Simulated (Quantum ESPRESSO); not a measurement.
# The (100) face of wurtzite AlN (24-atom slab): surface electronic structure, part 2 of 5

Wanted: the bands by layer, the work function or ionisation potential, and valence spectra of the (100) face of wurtzite AlN (24-atom slab).

Quantum ESPRESSO 7.5; DFT, PBEsol, plane waves, ultrasoft GBRV pseudopotentials, scalar-relativistic.

So far, gap on the k-mesh (eV): step 2 (relaxing the atoms) 2.79.

### 3. Self-consistent run

The self-consistent run comes first.

The input, scf.in:

```
&control
  calculation = 'scf'
  prefix = 'pes'
  outdir = './tmp'
  pseudo_dir = './pp'
  tprnfor = .true.
/
&system
  ibrav = 0
  nat = 24
  ntyp = 2
  ecutwfc = 40.0
  ecutrho = 200.0
  occupations = 'smearing'
  nbnd = 66
  smearing = 'fd'
  degauss = 0.00147
/
&electrons
  conv_thr = 1.4e-07
  mixing_beta = 0.3
  electron_maxstep = 120
  mixing_mode = 'local-TF'
/
ATOMIC_SPECIES
Al 26.9815 al_pbesol_v1.uspp.F.UPF
N 14.0070 n_pbesol_v1.2.uspp.F.UPF
CELL_PARAMETERS angstrom
 3.112999760 0.000000000 0.000000000
 0.000000000 4.980998850 0.000000000
 0.000000000 0.000000000 27.378328580
ATOMIC_POSITIONS crystal
Al 1.000000000 0.476490520 0.753561430
N 1.000000000 0.124022840 0.761555230
Al 0.500000000 0.008740180 0.732926020
N 0.500000000 0.626688290 0.730220760
Al 0.500000000 0.500298470 0.663031910
N 0.500000000 0.120415330 0.664260150
Al 1.000000000 0.004568750 0.631865800
N 1.000000000 0.621156490 0.631430710
Al 1.000000000 0.500000000 0.565646490
N 1.000000000 0.120000000 0.565646490
Al 0.500000000 0.000000000 0.532823250
N 0.500000000 0.620000000 0.532823250
N 0.500000000 0.120000000 0.467176750
Al 0.500000000 0.500000000 0.467176750
Al 1.000000000 0.000000000 0.434353510
N 1.000000000 0.620000000 0.434353510
Al 1.000000000 0.504568750 0.368134200
N 1.000000000 0.121156490 0.368569290
N 0.500000000 0.620415330 0.335739850
Al 0.500000000 0.000298470 0.336968090
Al 0.500000000 0.508740180 0.267073980
N 0.500000000 0.126688290 0.269779240
Al 1.000000000 -0.023509480 0.246438570
N 1.000000000 0.624022840 0.238444770
K_POINTS automatic
8 6 1 0 0 0
```

Run with:

```
OMP_NUM_THREADS=1 mpirun -n 4 pw.x -nk 4 -in scf.in > scf.out
```

Output:

```text
[banner, memory and clock lines left out]
Program PWSCF v.7.5 starts

          URL

     Message from routine setup:
     using ibrav=0 with symmetry is DISCOURAGED, use correct ibrav instead

     G-vector sticks info

     bravais-lattice index     =            0
     lattice parameter (alat)  =       5.8827  a.u.
     unit-cell volume          =    2864.8314 (a.u.)^3
     number of atoms/cell      =           24
     number of atomic types    =            2
     number of electrons       =        96.00
     number of Kohn-Sham states=           66
     kinetic-energy cutoff     =      40.0000  Ry
     charge density cutoff     =     200.0000  Ry
     scf convergence threshold =      1.4E-07
     mixing beta               =       0.3000
     number of iterations used =            8  local-TF  mixing
     Exchange-correlation= SLA  PW   PSX  PSC
                           (   1   4  10   8   0   0   0)

     celldm(1)=   5.882717  celldm(2)=   0.000000  celldm(3)=   0.000000
     celldm(4)=   0.000000  celldm(5)=   0.000000  celldm(6)=   0.000000

     crystal axes: (cart. coord. in units of alat)
               a(1) = (   1.000000   0.000000   0.000000 )
               a(2) = (   0.000000   1.600064   0.000000 )
               a(3) = (   0.000000   0.000000   8.794838 )

     reciprocal axes: (cart. coord. in units 2 pi/alat)
               b(1) = (  1.000000  0.000000  0.000000 )
               b(2) = (  0.000000  0.624975  0.000000 )
               b(3) = (  0.000000  0.000000  0.113703 )

     PseudoPot. # 1 for Al read from file:
     ./pp/al_pbesol_v1.uspp.F.UPF
     Pseudo is Ultrasoft + core correction, Zval =  3.0
     Generated by new atomic code, or converted to UPF format
     Using radial grid of  893 points,  3 beta functions with:
                l(1) =   0
                l(2) =   1
                l(3) =   2
     Q(r) pseudized with  8 coefficients,  rinner =    0.900   0.900   0.900
                                                       0.900   0.900

     PseudoPot. # 2 for N  read from file:
     ./pp/n_pbesol_v1.2.uspp.F.UPF
     Pseudo is Ultrasoft + core correction, Zval =  5.0
     Generated by new atomic code, or converted to UPF format
     Using radial grid of  729 points,  4 beta functions with:
                l(1) =   0
                l(2) =   0
                l(3) =   1
                l(4) =   1
     Q(r) pseudized with  8 coefficients,  rinner =    0.900   0.900   0.900

     atomic species   valence    mass     pseudopotential
     Al                3.00    26.98150     Al( 1.00)
     N                 5.00    14.00700     N ( 1.00)

      4 Sym. Ops. (no inversion) found ( 2 have fractional translation)

   Cartesian axes

     site n.     atom                  positions (alat units)
         1        Al     tau(   1) = (   1.0000000   0.7624153   6.6274507  )
         2        N      tau(   2) = (   1.0000000   0.1984445   6.6977549  )
         3        Al     tau(   3) = (   0.5000000   0.0139848   6.4459656  )
         4        N      tau(   4) = (   0.5000000   1.0027414   6.4221733  )
         5        Al     tau(   5) = (   0.5000000   0.8005096   5.8312582  )
         6        N      tau(   6) = (   0.5000000   0.1926722   5.8420604  )
         7        Al     tau(   7) = (   1.0000000   0.0073103   5.5571573  )
         8        N      tau(   8) = (   1.0000000   0.9938901   5.5533308  )
         9        Al     tau(   9) = (   1.0000000   0.8000320   4.9747692  )
        10        N      tau(  10) = (   1.0000000   0.1920077   4.9747692  )
        11        Al     tau(  11) = (   0.5000000   0.0000000   4.6860942  )
        12        N      tau(  12) = (   0.5000000   0.9920397   4.6860942  )
        13        N      tau(  13) = (   0.5000000   0.1920077   4.1087438  )
        14        Al     tau(  14) = (   0.5000000   0.8000320   4.1087438  )
        15        Al     tau(  15) = (   1.0000000   0.0000000   3.8200688  )
        16        N      tau(  16) = (   1.0000000   0.9920397   3.8200688  )
        17        Al     tau(  17) = (   1.0000000   0.8073423   3.2376807  )
        18        N      tau(  18) = (   1.0000000   0.1938581   3.2415072  )
        19        N      tau(  19) = (   0.5000000   0.9927042   2.9527776  )
        20        Al     tau(  20) = (   0.5000000   0.0004776   2.9635798  )
        21        Al     tau(  21) = (   0.5000000   0.8140168   2.3488724  )
        22        N      tau(  22) = (   0.5000000   0.2027094   2.3726647  )
        23        Al     tau(  23) = (   1.0000000  -0.0376167   2.1673873  )
        24        N      tau(  24) = (   1.0000000   0.9984765   2.0970831  )

     number of k points=    20  Fermi-Dirac smearing, width (Ry)=  0.0015
                       cart. coord. in units 2pi/alat
        k(    1) = (   0.0000000   0.0000000   0.0000000), wk =   0.0416667
        k(    2) = (   0.0000000   0.1041625   0.0000000), wk =   0.0833333
        k(    3) = (   0.0000000   0.2083250   0.0000000), wk =   0.0833333
        k(    4) = (   0.0000000  -0.3124875   0.0000000), wk =   0.0416667
        k(    5) = (   0.1250000   0.0000000   0.0000000), wk =   0.0833333
        k(    6) = (   0.1250000   0.1041625   0.0000000), wk =   0.1666667
        k(    7) = (   0.1250000   0.2083250   0.0000000), wk =   0.1666667
        k(    8) = (   0.1250000  -0.3124875   0.0000000), wk =   0.0833333
        k(    9) = (   0.2500000   0.0000000   0.0000000), wk =   0.0833333
        k(   10) = (   0.2500000   0.1041625   0.0000000), wk =   0.1666667
        k(   11) = (   0.2500000   0.2083250   0.0000000), wk =   0.1666667
        k(   12) = (   0.2500000  -0.3124875   0.0000000), wk =   0.0833333
        k(   13) = (   0.3750000   0.0000000   0.0000000), wk =   0.0833333
        k(   14) = (   0.3750000   0.1041625   0.0000000), wk =   0.1666667
        k(   15) = (   0.3750000   0.2083250   0.0000000), wk =   0.1666667
        k(   16) = (   0.3750000  -0.3124875   0.0000000), wk =   0.0833333
        k(   17) = (  -0.5000000   0.0000000   0.0000000), wk =   0.0416667
        k(   18) = (  -0.5000000   0.1041625   0.0000000), wk =   0.0833333
        k(   19) = (  -0.5000000   0.2083250   0.0000000), wk =   0.0833333
        k(   20) = (  -0.5000000  -0.3124875   0.0000000), wk =   0.0416667

     Dense  grid:   136669 G-vectors     FFT dimensions: (  27,  48, 240)

     Smooth grid:    97919 G-vectors     FFT dimensions: (  24,  40, 216)

     Initial potential from superposition of free atoms

     starting charge      95.9717, renormalised to      96.0000

     negative rho (up, down):  1.870E-04 0.000E+00
[...]
ethr =  1.50E-08,  avg # of iterations =  4.2

     negative rho (up, down):  7.456E-04 0.000E+00

     total energy              =    -323.32615211 Ry
     estimated scf accuracy    <       0.00000393 Ry

     iteration # 20     ecut=    40.00 Ry     beta= 0.30
     Davidson diagonalization with overlap
     ethr =  4.09E-09,  avg # of iterations =  3.5

     negative rho (up, down):  5.918E-04 0.000E+00

     total energy              =    -323.32615238 Ry
     estimated scf accuracy    <       0.00000207 Ry

     iteration # 21     ecut=    40.00 Ry     beta= 0.30
     Davidson diagonalization with overlap
     ethr =  2.15E-09,  avg # of iterations =  2.0

     negative rho (up, down):  4.655E-04 0.000E+00

     total energy              =    -323.32615251 Ry
     estimated scf accuracy    <       0.00000058 Ry

     iteration # 22     ecut=    40.00 Ry     beta= 0.30
     Davidson diagonalization with overlap
     ethr =  6.09E-10,  avg # of iterations =  2.1

     negative rho (up, down):  4.284E-04 0.000E+00

     total energy              =    -323.32615257 Ry
     estimated scf accuracy    <       0.00000038 Ry

     iteration # 23     ecut=    40.00 Ry     beta= 0.30
     Davidson diagonalization with overlap
     ethr =  3.91E-10,  avg # of iterations =  2.0

     negative rho (up, down):  4.882E-04 0.000E+00

     End of self-consistent calculation

          k = 0.0000 0.0000 0.0000 ( 12173 PWs)   bands (ev):

   -13.4887 -13.3051 -12.9775 -12.5343 -12.0326 -11.6179 -11.2691 -11.1103
   -10.9118 -10.7743 -10.3111 -10.3107  -4.3591  -4.1100  -3.7267  -3.6859
    -3.1703  -3.1007  -2.4552  -2.2836  -2.2782  -1.8667  -1.6520  -1.1802
    -0.7885  -0.5210  -0.4704  -0.2304  -0.0665   0.0693   0.1430   0.2092
     0.4061   0.7038   0.7450   0.9027   1.0091   1.0923   1.1157   1.2755
     1.3141   1.4269   1.4651   1.5941   1.6957   1.7029   1.8530   1.8741
     4.7666   4.8616   6.3786   7.1732   7.2656   7.3434   7.4057   7.6667
     7.6814   8.0512   8.1107   8.5347   8.5961   8.6185   9.0995   9.1033
     9.4955   9.6245

          k = 0.0000 0.1042 0.0000 ( 12185 PWs)   bands (ev):

   -13.3840 -13.2080 -12.8899 -12.4593 -11.9745 -11.5714 -11.4795 -11.3004
   -11.0681 -10.8738 -10.3962 -10.3889  -3.9868  -3.8964  -3.7661  -3.5183
    -3.2941  -3.0832  -2.7770  -2.2760  -1.7702  -1.5905  -1.4412  -1.3180
    -0.7722  -0.4572  -0.4153  -0.3305  -0.1720   0.1196   0.1928   0.4490
     0.4560   0.5551   0.7436   0.8629   0.8957   1.0100   1.0152   1.1165
     1.1905   1.2709   1.3481   1.3616   1.6506   1.6600   1.7940   1.8266
     5.0344   5.0779   6.6872   6.8900   7.0968   7.3002   7.4692   7.5724
     7.6234   7.9581   8.0420   8.4510   8.6483   8.6870   9.1732   9.2104
     9.7178  10.1484

          k = 0.0000 0.2083 0.0000 ( 12183 PWs)   bands (ev):

[...]
9.9544  10.0397

          k = 0.0000-0.3125 0.0000 ( 12182 PWs)   bands (ev):

[...]
9.6393   9.6393

          k = 0.1250 0.0000 0.0000 ( 12218 PWs)   bands (ev):

[...]
9.8050   9.9544

          k = 0.1250 0.1042 0.0000 ( 12216 PWs)   bands (ev):

[...]
9.8903  10.0050

          k = 0.1250 0.2083 0.0000 ( 12211 PWs)   bands (ev):

[...]
10.1888  10.1982

          k = 0.1250-0.3125 0.0000 ( 12192 PWs)   bands (ev):

[...]
9.8664   9.8664

          k = 0.2500 0.0000 0.0000 ( 12274 PWs)   bands (ev):

[...]
9.7652  10.1200

          k = 0.2500 0.1042 0.0000 ( 12274 PWs)   bands (ev):

[...]
9.8971   9.9915

          k = 0.2500 0.2083 0.0000 ( 12230 PWs)   bands (ev):

[...]
10.0402  10.1702

          k = 0.2500-0.3125 0.0000 ( 12198 PWs)   bands (ev):

[...]
10.0566  10.0566

          k = 0.3750 0.0000 0.0000 ( 12252 PWs)   bands (ev):

[...]
9.7684  10.1379

          k = 0.3750 0.1042 0.0000 ( 12282 PWs)   bands (ev):

[...]
10.1088  10.2225

          k = 0.3750 0.2083 0.0000 ( 12277 PWs)   bands (ev):

[...]
10.1940  10.2916

          k = 0.3750-0.3125 0.0000 ( 12214 PWs)   bands (ev):

[...]
10.4566  10.4566

          k =-0.5000 0.0000 0.0000 ( 12340 PWs)   bands (ev):

[...]
9.9114  10.0638

          k =-0.5000 0.1042 0.0000 ( 12264 PWs)   bands (ev):

[...]
10.3384  10.3463

          k =-0.5000 0.2083 0.0000 ( 12252 PWs)   bands (ev):

[...]
10.4590  10.4910

          k =-0.5000-0.3125 0.0000 ( 12260 PWs)   bands (ev):

   -11.6527 -11.6527 -11.2853 -11.2853 -11.1726 -11.1726 -11.1185 -11.1185
   -10.9158 -10.9158 -10.0817 -10.0817  -4.0753  -4.0753  -3.9419  -3.9419
    -3.7476  -3.7476  -3.6377  -3.6377  -3.4319  -3.4319  -3.2086  -3.2086
    -1.1748  -1.1748  -1.0439  -1.0439  -0.5692  -0.5692  -0.3679  -0.3679
     0.0795   0.0795   0.2995   0.2995   0.3465   0.3465   0.5691   0.5691
     0.5970   0.5970   0.6800   0.6800   0.8343   0.8343   1.9730   1.9730
     5.9023   5.9023   7.0051   7.0051   7.1476   7.1476   7.5769   7.5769
     7.7097   7.7097   8.2156   8.2156   8.3795   8.3795   9.9165   9.9165
    10.7885  10.7891

     the Fermi energy is     3.2772 ev

!    total energy              =    -323.32615256 Ry
     estimated scf accuracy    <       0.00000004 Ry
     smearing contrib. (-TS)   =       0.00000000 Ry
     internal energy E=F+TS    =    -323.32615256 Ry

     The total energy is F=E-TS. E is the sum of the following terms:
     one-electron contribution =   -3113.01139377 Ry
     hartree contribution      =    1599.08148176 Ry
     xc contribution           =    -117.25086495 Ry
     ewald contribution        =    1307.85462440 Ry

     convergence has been achieved in  23 iterations

     negative rho (up, down):  4.882E-04 0.000E+00

     Forces acting on atoms (cartesian axes, Ry/au):

     atom    1 type  1   force =     0.00000000    0.00050842    0.00000219
     atom    2 type  2   force =     0.00000000    0.00000195   -0.00080579
     atom    3 type  1   force =     0.00000000    0.00011614    0.00028580
     atom    4 type  2   force =     0.00000000   -0.00034954    0.00021737
     atom    5 type  1   force =     0.00000000   -0.00090790   -0.00085328
     atom    6 type  2   force =     0.00000000   -0.00043687    0.00011262
     atom    7 type  1   force =    -0.00000000   -0.00003384    0.00060774
     atom    8 type  2   force =     0.00000000   -0.00000500   -0.00008398
     atom    9 type  1   force =     0.00000000    0.00432113   -0.00317948
     atom   10 type  2   force =     0.00000000   -0.00411028   -0.00007531
     atom   11 type  1   force =     0.00000000    0.00577292    0.00251577
     atom   12 type  2   force =     0.00000000   -0.00487713    0.00248649
     atom   13 type  2   force =     0.00000000   -0.00487713   -0.00248649
     atom   14 type  1   force =     0.00000000    0.00577292   -0.00251577
     atom   15 type  1   force =     0.00000000    0.00432113    0.00317948
     atom   16 type  2   force =     0.00000000   -0.00411028    0.00007531
     atom   17 type  1   force =     0.00000000   -0.00003384   -0.00060774
     atom   18 type  2   force =     0.00000000   -0.00000500    0.00008398
     atom   19 type  2   force =     0.00000000   -0.00043687   -0.00011262
     atom   20 type  1   force =     0.00000000   -0.00090790    0.00085328
     atom   21 type  1   force =     0.00000000    0.00011614   -0.00028580
     atom   22 type  2   force =     0.00000000   -0.00034954   -0.00021737
     atom   23 type  1   force =     0.00000000    0.00050842   -0.00000219
     atom   24 type  2   force =     0.00000000    0.00000195    0.00080579

     Total force =     0.015402     Total SCF correction =     0.000219

     XML data file, charge density, pseudopotentials, collected wavefunctions

                                        0.00s GPU  (     649 calls)
```

The job ended after 6.5 min (4 MPI ranks of Arm Neoverse N1, shared host; 26 min of CPU time).

Numbers from this step:

- free energy: -4399.0764 eV
- Fermi energy: 3.277 eV

### 4. Planar potential and vacuum level

pp.x writes the bare plus Hartree potential and average.x takes its planar mean, whose flat part in the vacuum is the vacuum level.

The input, pp.in:

```
&inputpp
  prefix = 'pes'
  outdir = './tmp'
  filplot = 'v.dat'
  plot_num = 11
/
```

The input, average.in:

```
1
v.dat
1.0
400
3
3.779
```

Run with:

```
OMP_NUM_THREADS=1 pp.x -in pp.in > pp.out
OMP_NUM_THREADS=1 average.x < average.in > average.out
```

Output:

```text
[banner, memory and clock lines left out]
Program POST-PROC v.7.5 starts

          URL

     ./tmp/pes.save/

     IMPORTANT: XC functional enforced from input :
     Exchange-correlation= PBESOL
                           (   1   4  10   8   0   0   0)
     Any further DFT definition will be discarded
     Please, verify this is what you really want

     G-vector sticks info

     negative rho (up, down):  4.882E-04 0.000E+00

     Calling punch_plot, plot_num =  11
     Writing data to file  v.dat
     Message from routine chdens:
     namelist plot not found or invalid, exiting
```

It took 2.4 s on 1 MPI rank.

Numbers from this step:

```yaml
ionisation_potential_upper_face: 5.735 eV
upper_vacuum_level_less_the_lowest_empty_level_kohn_sham_affinity: 2.945 eV
ionisation_potential_lower_face: 5.735 eV
```

The planar mean, electrostatic potential oscillates, so the rows of the table below give means over windows of 1.37 Å about each position, cut where the curve ends. Its maxima inside the range that stand out by 2 % of the span (Å: eV): 8.3: 1.12, 9.7: -9.18, 11.0: 0.809, 12.3: -8.83, 13.7: 0.774, 15.1: -8.83, 16.4: 0.809, 17.7: -9.18, 19.1: 1.12. Its minima: 7.3: -12.3, 9.3: -10.4, 10.0: -10.5, 12.0: -10.3, 12.7: -10.3, 14.6: -10.3, 15.4: -10.3, 17.4: -10.5, 18.1: -10.4, 20.1: -12.3.

From the valence-band maximum. Table of planar mean, electrostatic potential by z; means over each step:

```tsv
z (Å)	planar mean, electrostatic potential (eV)
0.69	5.73
2.06	5.73
3.43	5.73
4.79	5.44
6.17	-3.22
7.54	-7.29
8.91	-5.16
10.28	-6.13
11.65	-5.58
13.02	-5.75
14.39	-5.90
15.76	-5.42
17.12	-6.29
18.50	-5.00
19.86	-7.48
21.23	-2.97
22.61	5.45
23.98	5.73
25.35	5.73
26.71	5.73
```

(Continued in part 3 of 5.)

[Logs are printed without paths, hosts, clocks, repeated set-up lines and the standing remarks that a program may print on its own settings, such as how far it seeks lower states.]

[Hosts, paths, dates, database ids (printed as entryN), source tags and the programs' standing remarks are cut or masked in the printed files.]

[Maps of the electrostatic potential energy from the unnamed code leave out the sawtooth potential of an applied field or a dipole correction, so their vacuum need not be flat; work functions include it.]
